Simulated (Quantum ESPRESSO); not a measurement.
**Magnetic state of FeO2 from several starts**

Does FeO2 prefer parallel or opposed moments, or none?

Main program and level: Quantum ESPRESSO 7.5; PBE with U = 4.5 eV on Fe d (ortho-atomic projectors); plane waves with GBRV 1.5 PBE potentials, no spin-orbit coupling.

Report form: the programs' logs are mostly left out.

## Step 1: The starting structure

The structure is tetragonal, space group P4_2/mnm (No. 136). The conventional cell has a = 4.609 Å, b = 4.609 Å, c = 2.977 Å, α = 90.00°, β = 90.00°, γ = 90.00°. Nearest to Fe lie 6 O at 1.94 to 2.02 Å. O has 3 Fe at 1.94 to 2.02 Å nearest. Farther neighbours and most contacts between anions are not listed.

As a file:

```
CELL_PARAMETERS angstrom
4.60941 0.00000 0.00000
0.00000 4.60941 0.00000
0.00000 0.00000 2.97711
ATOMIC_POSITIONS crystal
Fe 0.00000 0.00000 0.00000
Fe 0.50000 0.50000 0.50000
O 0.80946 0.19054 0.50000
O 0.30946 0.30946 0.00000
O 0.69054 0.69054 0.00000
O 0.19054 0.80946 0.50000
```

The cell comes from Materials Project 2023-11-01, a database of computed structures, and need not be the stable phase.

## Step 2: Start 1: ferro ++

The signs are those of the starting moments on the seeded atoms, the atoms that are given a moment.

ASE passes magmoms on as starting_magnetization. pw.x reads values of 1 or more as Bohr magnetons; where all are smaller, it reads them as fractions of the valence charge.

Input file pw.py:

```python
from ase import Atoms
from ase.calculators.espresso import Espresso, EspressoProfile

atoms = Atoms(['Fe', 'Fe', 'O', 'O', 'O', 'O'],
    cell=[[4.609413, 0.0, 0.0],
         [0.0, 4.609413, 0.0],
         [0.0, 0.0, 2.977108]],
    scaled_positions=[[0.0, 0.0, 0.0],
         [0.5, 0.5, 0.5],
         [0.809456, 0.190544, 0.5],
         [0.309456, 0.309456, 0.0],
         [0.690544, 0.690544, 0.0],
         [0.190544, 0.809456, 0.5]],
    pbc=True,
    magmoms=[4.0, 4.0, 0.0, 0.0, 0.0, 0.0])
input_data = {
    'control': {'calculation': 'scf', 'prefix': 'pwscf', 'outdir': './tmp', 'disk_io': 'nowf'},
    'system': {'ecutwfc': 40.0, 'ecutrho': 280.0, 'nbnd': 42, 'occupations': 'smearing', 'smearing': 'fd', 'degauss': 0.00734986, 'nspin': 2},
    'electrons': {'conv_thr': 1.2e-08, 'electron_maxstep': 150, 'mixing_beta': 0.3},
}
atoms.calc = Espresso(
    profile=EspressoProfile(command='mpirun -n 2 pw.x -nk 2', pseudo_dir='pseudo'),
    pseudopotentials={'O': 'o_pbe_v1.2.uspp.F.UPF', 'Fe': 'fe_pbe_v1.5.uspp.F.UPF'},
    input_data=input_data,
    kpts=(8, 8, 8),
    koffset=(0, 0, 0),
    additional_cards=['HUBBARD {ortho-atomic}', 'U Fe-3d 4.5000'])
energy = atoms.get_potential_energy(force_consistent=True)
print(f'free energy: {energy:.6f} eV')
print('site moments (muB):', atoms.get_magnetic_moments().round(3))
```

Started as:

```bash
> OMP_NUM_THREADS=1 python3 pw.py > pw.log
```

Wall time 1.8 min (2 MPI ranks of Arm Neoverse V1, shared host); peak memory 0.56 GiB; 3.5 min of CPU time.

Spin moment in the atom's sphere by atom:

| atom | spin moment in the atom's sphere (μB) |
| --- | --- |
| Fe1 | 3.62 |
| Fe2 | 3.62 |
| O3 | 0.02 |
| O4 | 0.02 |
| O5 | 0.02 |
| O6 | 0.02 |

Read from the output:

* smearing term TS: 0.05398 eV
* magnetization: 8.049 μB
* absolute magnetization: 8.494 μB
* final state: ferromagnetic

## Step 3: Run 2, typed as antiferro +−

Changes to pw.py since step 2:

```diff
@@ -14,6 +14,6 @@
     pbc=True,
-    magmoms=[4.0, 4.0, 0.0, 0.0, 0.0, 0.0])
+    magmoms=[4.0, -4.0, 0.0, 0.0, 0.0, 0.0])
 input_data = {
     'control': {'calculation': 'scf', 'prefix': 'pwscf', 'outdir': './tmp', 'disk_io': 'nowf'},
-    'system': {'ecutwfc': 40.0, 'ecutrho': 280.0, 'nbnd': 42, 'occupations': 'smearing', 'smearing': 'fd', 'degauss': 0.00734986, 'nspin': 2},
+    'system': {'ecutwfc': 40.0, 'ecutrho': 280.0, 'nbnd': 38, 'occupations': 'smearing', 'smearing': 'fd', 'degauss': 0.00734986, 'nspin': 2},
     'electrons': {'conv_thr': 1.2e-08, 'electron_maxstep': 150, 'mixing_beta': 0.3},
@@ -26,3 +26,3 @@
     koffset=(0, 0, 0),
-    additional_cards=['HUBBARD {ortho-atomic}', 'U Fe-3d 4.5000'])
+    additional_cards=['HUBBARD {ortho-atomic}', 'U Fe-3d 4.5000', 'U Fe1-3d 4.5000'])
 energy = atoms.get_potential_energy(force_consistent=True)
```

Started as:

```bash
> OMP_NUM_THREADS=1 python3 pw.py > pw.log
```

It took 2.5 min on 2 MPI ranks; peak memory 0.61 GiB.

Spin moment in the atom's sphere by atom:

| atom | spin moment in the atom's sphere (μB) |
| --- | --- |
| Fe1 | 3.58 |
| Fe2 | -3.58 |
| O3 | 0.01 |
| O4 | -0.01 |
| O5 | -0.01 |
| O6 | 0.01 |

This step gave:

```yaml
smearing_term_ts: 0.1295 eV
magnetization: 0 μB
absolute_magnetization: 8.309 μB
final_state: antiferromagnetic
```

## Step 4: Run 3, typed as no spin polarisation

Input file pw.py:

```python
from ase import Atoms
from ase.calculators.espresso import Espresso, EspressoProfile

atoms = Atoms(['Fe', 'Fe', 'O', 'O', 'O', 'O'],
    cell=[[4.609413, 0.0, 0.0],
         [0.0, 4.609413, 0.0],
         [0.0, 0.0, 2.977108]],
    scaled_positions=[[0.0, 0.0, 0.0],
         [0.5, 0.5, 0.5],
         [0.809456, 0.190544, 0.5],
         [0.309456, 0.309456, 0.0],
         [0.690544, 0.690544, 0.0],
         [0.190544, 0.809456, 0.5]],
    pbc=True)
input_data = {
    'control': {'calculation': 'scf', 'prefix': 'pwscf', 'outdir': './tmp', 'disk_io': 'nowf'},
    'system': {'ecutwfc': 40.0, 'ecutrho': 280.0, 'nbnd': 38, 'occupations': 'smearing', 'smearing': 'fd', 'degauss': 0.00734986},
    'electrons': {'conv_thr': 1.2e-08, 'electron_maxstep': 150, 'mixing_beta': 0.3},
}
atoms.calc = Espresso(
    profile=EspressoProfile(command='mpirun -n 2 pw.x -nk 2', pseudo_dir='pseudo'),
    pseudopotentials={'O': 'o_pbe_v1.2.uspp.F.UPF', 'Fe': 'fe_pbe_v1.5.uspp.F.UPF'},
    input_data=input_data,
    kpts=(8, 8, 8),
    koffset=(0, 0, 0),
    additional_cards=['HUBBARD {ortho-atomic}', 'U Fe-3d 4.5000'])
energy = atoms.get_potential_energy(force_consistent=True)
print(f'free energy: {energy:.6f} eV')
```

Started as:

```bash
> OMP_NUM_THREADS=1 python3 pw.py > pw.log
```

It took 70 s on 2 MPI ranks; peak memory 0.45 GiB.

Read from the output:

- smearing term TS: 0.09468 eV
- final state: non-magnetic (no spin polarisation)

## Step 5: The states side by side

An order is kept where moments of 0.15 μB or more survive with the typed signs; meshes match where a doubled cell samples the same k points as the first cell.

Orders:

| start | final state | typed order kept | energy over the lowest (meV a seeded atom) | largest site moment (μB) | net moment (μB a cell of the first run) | mesh matched | CPU time (s) |
| --- | --- | --- | --- | --- | --- | --- | --- |
| ferro ++ | ferromagnetic | yes | 0 | 3.62 | 8.049 | yes | 212.9 |
| antiferro +- | antiferromagnetic | yes | 95.76 | 3.579 | 0 | yes | 300.8 |
| no spin polarisation | non-magnetic | - | 1932 | 0 | 0 | yes | 139.4 |

## Step 6: Occupations of the corrected shells in the lowest state

Occupations of the Hubbard shells:

| block | type | shell | spin | electrons | occupation numbers |
| --- | --- | --- | --- | --- | --- |
| 1 | Fe | 3d | up | 4.795 | 0.875 0.929 0.995 0.997 0.999 |
| 1 | Fe | 3d | down | 0.8697 | 0.060 0.124 0.132 0.245 0.308 |
| 2 | Fe | 3d | up | 4.795 | 0.875 0.929 0.995 0.997 0.999 |
| 2 | Fe | 3d | down | 0.8697 | 0.060 0.124 0.132 0.245 0.308 |

## Step 7: Results

```
lowest state found                       : ferromagnetic (from ferro ++)
largest site moment                      : 3.62 μB
next state with moments                  : antiferromagnetic, 95.8 meV a seeded atom higher
state without moments (under the same U) : 1932 meV a seeded atom higher
```

In words: Under a U the spinless run pays the Hubbard penalty of a partly filled shell, so its energy overstates what forming the moments gains. The smearing terms TS of the orders run from 27 to 65 meV a seeded atom, so the differences would change at a smaller width: an order with a larger TS is lowered more by the smearing. Only these 3 starts were compared; other wavevectors, canted and longer-period orders were not. Energies are free energies at an electronic temperature of 1160 K, which lowers moments and differences where the moments are itinerant. The smearing term is large for its width, so states at the Fermi level are partly filled: at this level the cell is a metal or has a gap of a few widths at most.

[Logs and program files are shortened in this print: banners, set-up blocks, solver, clock and traceback lines can be left out without a mark of their own.]

[Logs are printed without paths, hosts, clocks, repeated set-up lines and the standing remarks that a program may print on its own settings, such as how far it seeks lower states.]

[Hosts, paths, dates, database ids (printed as entryN), source tags and the programs' standing remarks are cut or masked in the printed files.]

[Where a cell is said to come from a database of computed structures, the database is the Materials Project.]
